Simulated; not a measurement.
# Anharmonic phonons and stability of InAs (F-43m), part 2 of 3

Aim: the vibrations and stability of InAs with thermal and zero-point motion included.

DFT PBEsol, scalar-relativistic, plane waves, PAW; PAW set soft_1.

So far. Step 2 (A first coarse run): The start is under 1.6 GPa at this level and looks like a metal on this mesh. Step 4 (Tight relaxation): The residual pressure is 0.0080 GPa, small enough for phonons. The relaxed cell has a = 6.087 Å (conventional setting).

The database entry behind the starting cell differs from later determinations by our own check (about 0.4 % short), so it need not match the best structure at ambient conditions.

### Step 5. Sampling the crystal at temperature

Displacements are drawn from a Gaussian whose width depends on temperature, the forces on them update the Gaussian until it is self-consistent, and the free energy's curvature decides stability.

File input.yaml:

```yaml
crystal:
  lattice:
    - [0.0, 3.0435397008, 3.0435397008]
    - [3.0435397008, 0.0, 3.0435397008]
    - [3.0435397008, 3.0435397008, 0.0]
  atoms:
    - { symbol: In, position: [0.0, 0.0, 0.0] }
    - { symbol: As, position: [0.25, 0.25, 0.25] }
kpoints:
  mp_grid: { grid: [8, 8, 8] }
hamiltonian:
  xc: pbesol
  pseudopotentials: { kind: paw, paw: { folder: soft_1 }, xc_functional: pbe }
scf:
  occupations: { method: methfessel_paxton, width: 0.2 }
  lower_state_search: "off"
output:
  stress: true
  eigenvalues: true
phonons:
  method: fd
  supercell: [2, 2, 2]
  temperatures: { t_max: 1000, t_step: 50 }
  qpath:
    path:
      - [[0.0, 0.0, 0.0], [-0.5, -0.5, 0.0], [-0.375, -0.375, 0.25]]
      - [[-0.375, 0.0, 0.375], [0.0, 0.0, 0.0], [0.0, 0.0, 0.5], [-0.5, -0.25, 0.25], [-0.5, -0.5, 0.0]]
    npoints: 10
  self_consistent:
    temperatures: [0.0, 100.0, 300.0, 800.0]
    max_frames: 40
    max_frequency_error: 3.0
  dielectric: false
  interpolated_qmesh: [11, 11, 11]
```

Started as:

```bash
$ dft run input.yaml --threads 4 --pin off --max-ram 16384MiB --backend cpu --events-out ev --progress --plain --runs-dir out
```

Numbers of over 12 decimals in the logs are rounded to 6 here.

The program printed:

```text
[...]
Crystal: 16 atoms, lattice volume = 451.083 Å³
Basis set: ecut = 420 eV, 8801 PW (Γ), exchange–correlation on 120×120×120 points (8 copies of the dense FFT grid, shifted against one another)
Bands: 144, of which v1, the nominal top of the filled ones, is band 112 counted from 1 (111 counted from 0)
Symmetry: 192 space group operations
k-points: 8 of 64 (time reversal used)
[...]
SCF iter   1: F=—  HF=-82711.140004 eV  |F-HF|=—  |Δ(HF+E_count)|=         —  Δρ=9.40e-8  dr2=4.33e-11  ethr=1.00e-12  ⟨swp⟩=3.0  Hψ=2832  notcnv=0
[...]
SCF iter   2: F=-82711.140004 eV  HF=-82711.140004 eV  |F-HF|=1.46e-11  |Δ(HF+E_count)|=  5.82e-11  S|Δr|=    0.00e0  Δρ=6.23e-8  dr2=2.09e-11  ethr=1.00e-12  ⟨swp⟩=3.0  Hψ=2973  notcnv=0
SCF 1 converged in 2 iterations: F = -82711.140004 eV  dr2 = 2.09e-11
[...]
Symmetry: 4 space group operations
k-points: 18 of 64 (time reversal used)
[...]
SCF iter   8: F=-82711.139979 eV  HF=-82711.139979 eV  |F-HF|=1.46e-11  |Δ(HF+E_count)|=    0.00e0  S|Δr|=    0.00e0  Δρ=1.52e-8  dr2=1.18e-12  ethr=1.00e-12  ⟨swp⟩=5.0  Hψ=9222  notcnv=0
SCF 2 converged in 8 iterations: F = -82711.139979 eV  dr2 = 1.18e-12
[...]
SCF iter   8: F=-82711.139977 eV  HF=-82711.139977 eV  |F-HF|=1.46e-11  |Δ(HF+E_count)|=    0.00e0  S|Δr|=    0.00e0  Δρ=9.14e-9  dr2=4.73e-13  ethr=1.00e-12  ⟨swp⟩=5.0  Hψ=9179  notcnv=0
SCF 3 converged in 8 iterations: F = -82711.139977 eV  dr2 = 4.73e-13
[...]
── the supercell at rest and the probe, ahead of the frames of phonons at temperature ──
Symmetry: 1 space group operations
k-points: 36 of 64 (time reversal used)
[...]
SCF iter   1: F=—  HF=-82711.860932 eV  |F-HF|=—  |Δ(HF+E_count)|=         —  Δρ=2.83e-2  dr2=2.89e0  ethr=3.10e-3  ⟨swp⟩=6.2  Hψ=20805  notcnv=0  defer=10
[...]
SCF iter  10: F=-82711.140004 eV  HF=-82711.140004 eV  |F-HF|=7.71e-10  |Δ(HF+E_count)|=   2.85e-9  S|Δr|=    0.00e0  Δρ=2.68e-7  dr2=7.18e-10  ethr=1.00e-12  ⟨swp⟩=4.0  Hψ=17419  notcnv=0
SCF 1 converged in 10 iterations: F = -82711.140004 eV  dr2 = 7.18e-10
[...]
SCF iter   1: F=—  HF=-82711.859543 eV  |F-HF|=—  |Δ(HF+E_count)|=         —  Δρ=2.83e-2  dr2=2.89e0  ethr=3.10e-3  ⟨swp⟩=6.2  Hψ=20828  notcnv=0  defer=9
[...]
SCF iter  10: F=-82711.138453 eV  HF=-82711.138453 eV  |F-HF|=3.06e-10  |Δ(HF+E_count)|=   1.99e-9  S|Δr|=    0.00e0  Δρ=2.49e-7  dr2=4.95e-10  ethr=1.00e-12  ⟨swp⟩=4.0  Hψ=17426  notcnv=0
SCF 2 converged in 10 iterations: F = -82711.138453 eV  dr2 = 4.95e-10
── population 1 of phonons at temperature: 8 frames at 800 K, the first ──
── frame 1/8 of population 1 ──
[...]
SCF iter   1: F=—  HF=-82710.719926 eV  |F-HF|=—  |Δ(HF+E_count)|=         —  Δρ=2.78e-2  dr2=2.88e0  ethr=3.10e-3  ⟨swp⟩=6.6  Hψ=21349  notcnv=0  defer=7
[...]
SCF iter  15: F=-82709.978694 eV  HF=-82709.978694 eV  |F-HF|=4.22e-10  |Δ(HF+E_count)|=  1.46e-11  S|Δr|=    0.00e0  Δρ=1.90e-7  dr2=7.64e-10  ethr=1.00e-12  ⟨swp⟩=4.0  Hψ=17419  notcnv=0
SCF 1 converged in 15 iterations: F = -82709.978694 eV  dr2 = 7.64e-10
[...]
── frame 2/8 of population 1 ──
SCF iter   1: F=—  HF=-82710.715216 eV  |F-HF|=—  |Δ(HF+E_count)|=         —  Δρ=2.78e-2  dr2=2.89e0  ethr=3.10e-3  ⟨swp⟩=6.5  Hψ=21354  notcnv=0  defer=6
[...]
SCF iter   7: F=—  HF=-82709.971898 eV  |F-HF|=—  |Δ(HF+E_count)|=   2.33e-5  S|Δr|=    0.00e0  Δρ=8.75e-5  dr2=1.80e-4  ethr=3.46e-7  ⟨swp⟩=2.0  Hψ=8319  notcnv=0  defer=847
[...]
40.69       40.23 ±  0.02       40.13 ±  0.02
            40.69       40.23 ±  0.02       40.13 ±  0.02
           147.18      146.94 ±  0.06      146.58 ±  0.06
           200.28      200.49 ±  0.06      199.99 ±  0.25
           209.16      209.41 ±  0.06      208.52 ±  0.08
           209.16      209.41 ±  0.06      208.52 ±  0.08
      q 0.0000 0.5000 0.5000, and 2 like it
            48.57       47.91 ±  0.05       47.71 ±  0.05
            48.57       47.91 ±  0.05       47.71 ±  0.05
           164.50      164.49 ±  0.05      164.08 ±  0.07
           191.94      191.91 ±  0.04      191.45 ±  0.04
           209.79      210.18 ±  0.05      209.42 ±  0.18
           209.79      210.18 ±  0.05      209.42 ±  0.18
  at 100 K
    the largest error of a frequency is 0.04 times what was asked for; the fitted model misses 2.2 % of the forces, every mode counted alike and far frames for less, of frames that it was not fitted to; the frames count as 10.8 of this Gaussian
    softest of the free energy's second derivatives: 40.08 ± 0.04 cm⁻¹ at q 0.0000 0.5000 0.0000; not told ahead of this temperature's last population
    the crystal stands in this phase at this temperature, as far as these wave vectors tell
    the ions' mean positions are those at rest
    free energy -10338.854682 ± 0.000008 eV a cell, of which vibrations 0.037818; entropy 32.665 ± 0.013 J/(mol·K) of cells
      by the harmonic crystal on the mesh of its thermodynamic functions, with what the supercell's own 45 modes hold beyond it; by those alone vibrations 0.037514, entropy 29.830
      a free energy on a mesh is no bound; the supercell's own free energy is the best Gaussian's, an upper bound on the crystal's, by how much is not told
    pressure 0.1296 ± 0.0031 GPa; at rest 0.0224, so that the ions' motion makes +0.1072
      stress (GPa, positive in compression): xx 0.1296 ± 0.0031, yy 0.1296 ± 0.0031, zz 0.1296 ± 0.0031, yz -0.0000 ± 0.0000, xz 0.0000 ± 0.0000, xy -0.0000 ± 0.0000
      by the supercell's own 45 modes alone, which lack the rigid motions: in the warmth about 1/16 of what the motion makes, which no ± holds; not to be laid beside figures on a mesh
    nothing is told beyond the Gaussian: the rings are not walked yet
    frequencies (cm⁻¹; below zero: imaginary; ±: error) of the harmonic crystal, of the Gaussian, of the free energy's second derivatives, each in its own ascending order
      q 0.0000 0.0000 0.0000
           206.44      206.33 ±  0.05      203.63 ±  0.06
           206.44      206.33 ±  0.05      203.63 ±  0.06
           206.44      206.33 ±  0.05      203.63 ±  0.06
      q 0.0000 0.0000 0.5000, and 3 like it
            40.69       40.39 ±  0.04       40.08 ±  0.04
            40.69       40.39 ±  0.04       40.08 ±  0.04
           147.18      146.54 ±  0.07      145.74 ±  0.08
           200.28      199.75 ±  0.07      198.90 ±  0.07
           209.16      208.54 ±  0.05      206.56 ±  0.08
           209.16      208.54 ±  0.05      206.56 ±  0.08
      q 0.0000 0.5000 0.5000, and 2 like it
            48.57       48.28 ±  0.05       47.67 ±  0.05
            48.57       48.28 ±  0.05       47.67 ±  0.05
           164.50      163.98 ±  0.09      163.17 ±  0.14
           191.94      191.47 ±  0.18      190.68 ±  0.18
           209.79      209.34 ±  0.06      207.89 ±  0.07
           209.79      209.34 ±  0.06      207.89 ±  0.07
  at 300 K
[...]
the ions' mean positions are those at rest
[...]
pressure 0.1568 ± 0.0105 GPa; at rest 0.0224, so that the ions' motion makes +0.1345
[...]
nothing is told beyond the Gaussian: the rings are not walked yet
[...]
q 0.0000 0.0000 0.0000
           206.44      205.36 ±  0.60      197.99 ±  0.67
           206.44      205.36 ±  0.60      197.99 ±  0.67
           206.44      205.36 ±  0.60      197.99 ±  0.67
      q 0.0000 0.0000 0.5000, and 3 like it
            40.69       40.29 ±  0.09       39.42 ±  0.09
            40.69       40.29 ±  0.09       39.42 ±  0.09
           147.18      145.67 ±  0.18      143.44 ±  0.20
           200.28      198.16 ±  0.13      195.89 ±  0.14
           209.16      207.27 ±  0.09      201.88 ±  0.18
           209.16      207.27 ±  0.09      201.88 ±  0.18
      q 0.0000 0.5000 0.5000, and 2 like it
            48.57       48.56 ±  0.05       46.81 ±  0.08
            48.57       48.56 ±  0.05       46.81 ±  0.08
           164.50      162.72 ±  0.18      160.49 ±  0.60
           191.94      189.85 ±  0.17      187.69 ±  0.18
[...]
at 800 K
[...]
the ions' mean positions are those at rest
[...]
pressure 0.3489 ± 0.0281 GPa; at rest 0.0224, so that the ions' motion makes +0.3266
[...]
nothing is told beyond the Gaussian: the rings are not walked yet
[...]
q 0.0000 0.0000 0.0000
[...]
q 0.0000 0.0000 0.5000, and 3 like it
[...]
q 0.0000 0.5000 0.5000, and 2 like it
[...]
--- Phonons: 2 displaced members + reference (amplitude 0.0025 Å, Σ member SCF iterations 16) ---
  symmetry images taken by strict's conditions (phonons.symmetry_images: auto; settled by no image being taken that strict refuses)
  ASR residual: 2.071e-5 → 0.000e0 eV/Å²; symmetrization residual: 3.696e-6 eV/Å²
  largest component of a force at the reference: 1.7e-16 eV/Å
  ASR residual per site (eV/Å²): 3.13e-6 2.07e-5
  Γ frequencies (cm⁻¹): 0.00 0.00 0.00 206.44 206.44 206.44
  density of states and harmonic sums: on the 11×11×11 q-mesh, interpolated from the force constants of a 2×2×2 supercell (no non-analytic term)
  largest difference from the sums on the solved wave vectors: F 7.10e-2 eV, S 1.03e-4 and C_V 3.21e-5 eV/K
  zero-point energy: 0.052832 eV/cell   skipped modes (ω ≤ 0): 3   left out of the sums: 3.76e-4 of the cell's modes: C_V's classical limit lies that fraction below 3 k_B per atom; for a crystal, a wire or a layer, F and S can be off by more, and a phonons.interpolated_qmesh denser along its periods is the remedy for the sampling
--- Phonons at temperature: the self-consistent harmonic approximation ---
  40 frames of 16 atoms (2×2×2 cells), in populations of 8, 8 at 800 K and 8 at 300 K and 8 at 100 K and 8 at 0 K: nothing lacks frames
  the path integrals asked for 8 more solves than the limit allowed
  at 0 K
[...]
the ions' mean positions are those at rest
[...]
pressure 0.1753 ± 0.0056 GPa; at rest 0.0224, so that the ions' motion makes +0.1530
[...]
beyond the Gaussian, in the hollow that it stands in and those that the ions reach from there, by exact statistics on the surface that is fitted to the frames (rings of 64 beads, walked at 5.4 K, warmer than the crystal: the changes are those there):
      free energy -0.000043 ± 0.000016 eV a cell
      leaving out a pair of frames, or group of many, changes the fitted energy by up to 0.01 k_B T, T the rings' temperature (one standard deviation); of these ± those of the frequencies lack the bias that few frames leave, and those of the mean squares the mean places' part of it
      pressure -0.0002 ± 0.0004 GPa; with it, by the rings' own mean, 0.1751 ± 0.0055, so that the ions' motion makes +0.1528: by the supercell's own 45 modes alone, as the Gaussian's
      mean square displacement, over the three axes, of site 0 from 0, In, the most changed: 0.00530 ± 0.00001 Å², of which +0.00002 beyond the Gaussian's
      softest frequency by how far the rings' centres move (above zero always: no sign of whether the crystal stands): 40.11 ± 0.04 cm⁻¹ at q 0.0000 0.0000 0.5000
[...]
q 0.0000 0.0000 0.0000
[...]
q 0.0000 0.0000 0.5000, and 3 like it
[...]
q 0.0000 0.5000 0.5000, and 2 like it
[...]
at 100 K
[...]
the ions' mean positions are those at rest
[...]
pressure 0.1296 ± 0.0031 GPa; at rest 0.0224, so that the ions' motion makes +0.1072
[...]
free energy -0.000152 ± 0.000010 eV a cell
[...]
q 0.0000 0.0000 0.0000
[...]
q 0.0000 0.0000 0.5000, and 3 like it
[...]
q 0.0000 0.5000 0.5000, and 2 like it
[...]
at 300 K
[...]
the ions' mean positions are those at rest
[...]
pressure 0.1568 ± 0.0105 GPa; at rest 0.0224, so that the ions' motion makes +0.1345
[...]
free energy -0.001187 ± 0.000056 eV a cell
[...]
q 0.0000 0.0000 0.0000
[...]
q 0.0000 0.0000 0.5000, and 3 like it
[...]
q 0.0000 0.5000 0.5000, and 2 like it
[...]
at 800 K
[...]
the ions' mean positions are those at rest
[...]
pressure 0.3489 ± 0.0281 GPa; at rest 0.0224, so that the ions' motion makes +0.3266
[...]
nothing is told beyond the Gaussian: 76.115 % of the sampling's steps took an ion over 7 of its spreads from its place (0.1 % are allowed): the fitted surface does not hold it there
[...]
q 0.0000 0.0000 0.0000
[...]
q 0.0000 0.0000 0.5000, and 3 like it
            40.69       39.29 ±  0.46       36.97 ±  0.60
            40.69       39.29 ±  0.46       36.97 ±  0.60
           147.18      143.15 ±  0.35      137.62 ±  0.64
           200.28      194.81 ±  0.60      188.81 ±  0.97
           209.16      203.46 ±  0.40      190.55 ±  0.98
           209.16      203.46 ±  0.40      190.55 ±  0.98
      q 0.0000 0.5000 0.5000, and 2 like it
            48.57       48.22 ±  0.49       43.72 ±  0.82
            48.57       48.22 ±  0.49       43.72 ±  0.82
           164.50      159.63 ±  0.51      154.08 ±  0.74
           191.94      186.77 ±  0.34      181.25 ±  0.79
           209.79      204.06 ±  0.53      194.22 ±  1.02
           209.79      204.06 ±  0.53      194.22 ±  1.02
```

Wall time 70 min (4 threads of Arm Neoverse V1, shared host); peak memory 2.9 GiB.

This step gave:

```
point group                     : -43m
frames solved                   : 40
pressure of the lattice at rest : 0.02235 GPa
```

0 K; each column in its own order of rank; one wavevector of each set of like ones; translations left out; no LO-TO term. Modes at 0K, by row:

| q1 | q2 | q3 | rank | harmonic (cm⁻¹) | gaussian (cm⁻¹) | gaussian error (cm⁻¹) | hessian (cm⁻¹) | hessian error (cm⁻¹) | path integral (cm⁻¹) | path integral error (cm⁻¹) |
| --- | --- | --- | --- | --- | --- | --- | --- | --- | --- | --- |
| 0 | 0 | 0 | 1 | 206.4 | 207 | 0.1 | 205.9 | 0.4 | 205.8 | 0.4 |
| 0 | 0 | 0 | 2 | 206.4 | 207 | 0.1 | 205.9 | 0.4 | 205.8 | 0.4 |
| 0 | 0 | 0 | 3 | 206.4 | 207 | 0.1 | 205.9 | 0.4 | 205.8 | 0.4 |
| 0 | 0 | 0.5 | 1 | 40.7 | 40.2 | 0 | 40.1 | 0 | 40.1 | 0 |
| 0 | 0 | 0.5 | 2 | 40.7 | 40.2 | 0 | 40.1 | 0 | 40.1 | 0 |
| 0 | 0 | 0.5 | 3 | 147.2 | 146.9 | 0.1 | 146.6 | 0.1 | 146.6 | 0.2 |
| 0 | 0 | 0.5 | 4 | 200.3 | 200.5 | 0.1 | 200 | 0.3 | 200.1 | 0.3 |
| 0 | 0 | 0.5 | 5 | 209.2 | 209.4 | 0.1 | 208.5 | 0.1 | 208.6 | 0.3 |
| 0 | 0 | 0.5 | 6 | 209.2 | 209.4 | 0.1 | 208.5 | 0.1 | 208.6 | 0.3 |
| 0 | 0.5 | 0.5 | 1 | 48.6 | 47.9 | 0 | 47.7 | 0 | 47.7 | 0.1 |
| 0 | 0.5 | 0.5 | 2 | 48.6 | 47.9 | 0 | 47.7 | 0 | 47.7 | 0.1 |
| 0 | 0.5 | 0.5 | 3 | 164.5 | 164.5 | 0 | 164.1 | 0.1 | 164 | 0.1 |
| 0 | 0.5 | 0.5 | 4 | 191.9 | 191.9 | 0 | 191.5 | 0 | 191.6 | 0.3 |
| 0 | 0.5 | 0.5 | 5 | 209.8 | 210.2 | 0.1 | 209.4 | 0.2 | 209.3 | 0.4 |
| 0 | 0.5 | 0.5 | 6 | 209.8 | 210.2 | 0.1 | 209.4 | 0.2 | 209.3 | 0.4 |

100 K; each column in its own order of rank; one wavevector of each set of like ones; translations left out; no LO-TO term. Modes at 100K, by row:

| q1 | q2 | q3 | rank | harmonic (cm⁻¹) | gaussian (cm⁻¹) | gaussian error (cm⁻¹) | hessian (cm⁻¹) | hessian error (cm⁻¹) | path integral (cm⁻¹) | path integral error (cm⁻¹) |
| --- | --- | --- | --- | --- | --- | --- | --- | --- | --- | --- |
| 0 | 0 | 0 | 1 | 206.4 | 206.3 | 0.1 | 203.6 | 0.1 | 203.2 | 0.3 |
| 0 | 0 | 0 | 2 | 206.4 | 206.3 | 0.1 | 203.6 | 0.1 | 203.2 | 0.3 |
| 0 | 0 | 0 | 3 | 206.4 | 206.3 | 0.1 | 203.6 | 0.1 | 203.2 | 0.3 |
| 0 | 0 | 0.5 | 1 | 40.7 | 40.4 | 0 | 40.1 | 0 | 40 | 0.1 |
| 0 | 0 | 0.5 | 2 | 40.7 | 40.4 | 0 | 40.1 | 0 | 40 | 0.1 |
| 0 | 0 | 0.5 | 3 | 147.2 | 146.5 | 0.1 | 145.7 | 0.1 | 145.7 | 0.2 |
| 0 | 0 | 0.5 | 4 | 200.3 | 199.8 | 0.1 | 198.9 | 0.1 | 199 | 0.2 |
| 0 | 0 | 0.5 | 5 | 209.2 | 208.5 | 0.1 | 206.6 | 0.1 | 206.2 | 0.2 |
| 0 | 0 | 0.5 | 6 | 209.2 | 208.5 | 0.1 | 206.6 | 0.1 | 206.2 | 0.2 |
| 0 | 0.5 | 0.5 | 1 | 48.6 | 48.3 | 0.1 | 47.7 | 0.1 | 47.6 | 0.1 |
| 0 | 0.5 | 0.5 | 2 | 48.6 | 48.3 | 0.1 | 47.7 | 0.1 | 47.6 | 0.1 |
| 0 | 0.5 | 0.5 | 3 | 164.5 | 164 | 0.1 | 163.2 | 0.1 | 163 | 0.1 |
| 0 | 0.5 | 0.5 | 4 | 191.9 | 191.5 | 0.2 | 190.7 | 0.2 | 190.8 | 0.3 |
| 0 | 0.5 | 0.5 | 5 | 209.8 | 209.3 | 0.1 | 207.9 | 0.1 | 207.9 | 0.1 |
| 0 | 0.5 | 0.5 | 6 | 209.8 | 209.3 | 0.1 | 207.9 | 0.1 | 207.9 | 0.1 |

(Continued in part 3 of 3.)

[Logs are printed without paths, hosts, clocks, repeated set-up lines and the standing remarks that a program may print on its own settings, such as how far it seeks lower states.]

[Hosts, paths, dates, database ids (printed as entryN), source tags and the programs' standing remarks are cut or masked in the printed files.]

[A step with changed settings may run another functional than the one named; its input shows which.]

[Pressures of single members of a volume series are the stress at the run's cutoff; with an incomplete basis they can lie off −dE/dV of the same runs, and they are not shown converged.]
